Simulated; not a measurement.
# Ge (Fd-3m, 2 atoms in the cell): optical mode 2, singlet against strain, fitted and tested on a withheld row

System: Ge (Fd-3m, 2 atoms in the cell), 2 Ge in the cell. From the study “Ge (Fd-3m, 2 atoms in the cell): modes against uniaxial strain along [001]”.

Method: DFT LDA, scalar-relativistic, plane waves, PAW; PAW set soft_1. Settings shared by all rows: cutoff 420 eV, Gaussian occupations. At strain (%) -4, 3 and 4 the gap on the mesh is under 0.05 eV, where mesh and smearing no longer suit, so these members are left out. These are harmonic frequencies at zero temperature: anharmonic shifts, linewidths and thermal expansion are left out. The PAW files were made for PBE; the program adapts parts of them to the functional of the run, but their partial waves stay those of PBE, an approximation that was not tested in this session. Only the zone centre was solved, so an instability at another wavevector cannot show here. The k mesh is shifted off Γ, so the gap on the mesh misses a band edge that lies there.

Optical modes are counted from below at rest and tracked from member to member by their patterns, and modes that stay within 0.3 cm⁻¹ of each other stand once; labels, where given, are those at rest; members with a gap under 0.05 eV are left out; the edges not held and the atoms are relaxed in each cell; all runs use 12×12×12 k points and Gaussian smearing of 0.015 eV.

Results; the value marked ? is withheld:

| strain (%) | optical mode 2, singlet (cm⁻¹) |
| --- | --- |
| -3 | 295.63 |
| -2 | 295.30 |
| -1 | 294.71 |
| 0 | ? |
| 1 | 292.81 |
| 2 | 291.42 |

**Question.** What optical mode 2, singlet should the row at strain = 0 % hold? Fit a suitable law to the other rows.

**Law.** A mode that keeps its pattern shifts smoothly with strain, linearly at first; a parabola holds the slope and its change. In symbols, ω = c0 + c1 x + c2 x², x in %, with optical mode 2, singlet in cm⁻¹.

**Fit.** Least squares on 5 rows gives c0 = 293.885, c1 = -0.96769 and c2 = -0.12925.

| strain (%) | computed | fit | computed − fit |
| --- | --- | --- | --- |
| -3 | 295.63 | 295.625 | 0.005 |
| -2 | 295.30 | 295.303 | -0.003 |
| -1 | 294.71 | 294.723 | -0.013 |
| 1 | 292.81 | 292.788 | 0.022 |
| 2 | 291.42 | 291.433 | -0.013 |

At zero strain the mode shifts by -0.968 cm⁻¹, or -0.329 %, for each percent of strain.

**Prediction.** At strain = 0 % the law predicts 293.885 cm⁻¹. The computed value is 293.87 cm⁻¹, 0.015 below the prediction (under 0.1 % of it). The row lies between fitted rows, so this is an interpolation. The miss is about equal to the rms residual of the fit, 0.013.

Measured cost of this study's runs, whether or not they are used above (LDA, Ge, 2 atoms, cutoff 420 eV), all on 4 threads of Intel Xeon 6975P-C (Granite Rapids), shared host:

| run | k-mesh | runs | wall time |
| --- | --- | --- | --- |
| cell relaxation | 14×14×14 | 1 | 3.9 s |
| cell relaxation | 12×12×12 | 6 | 4.7 to 14 s each |
| DFPT phonons | 12×12×12 | 6 | 13 to 30 s each |

[Hosts, paths, dates, database ids (printed as entryN), source tags and the programs' standing remarks are cut or masked in the printed files.]
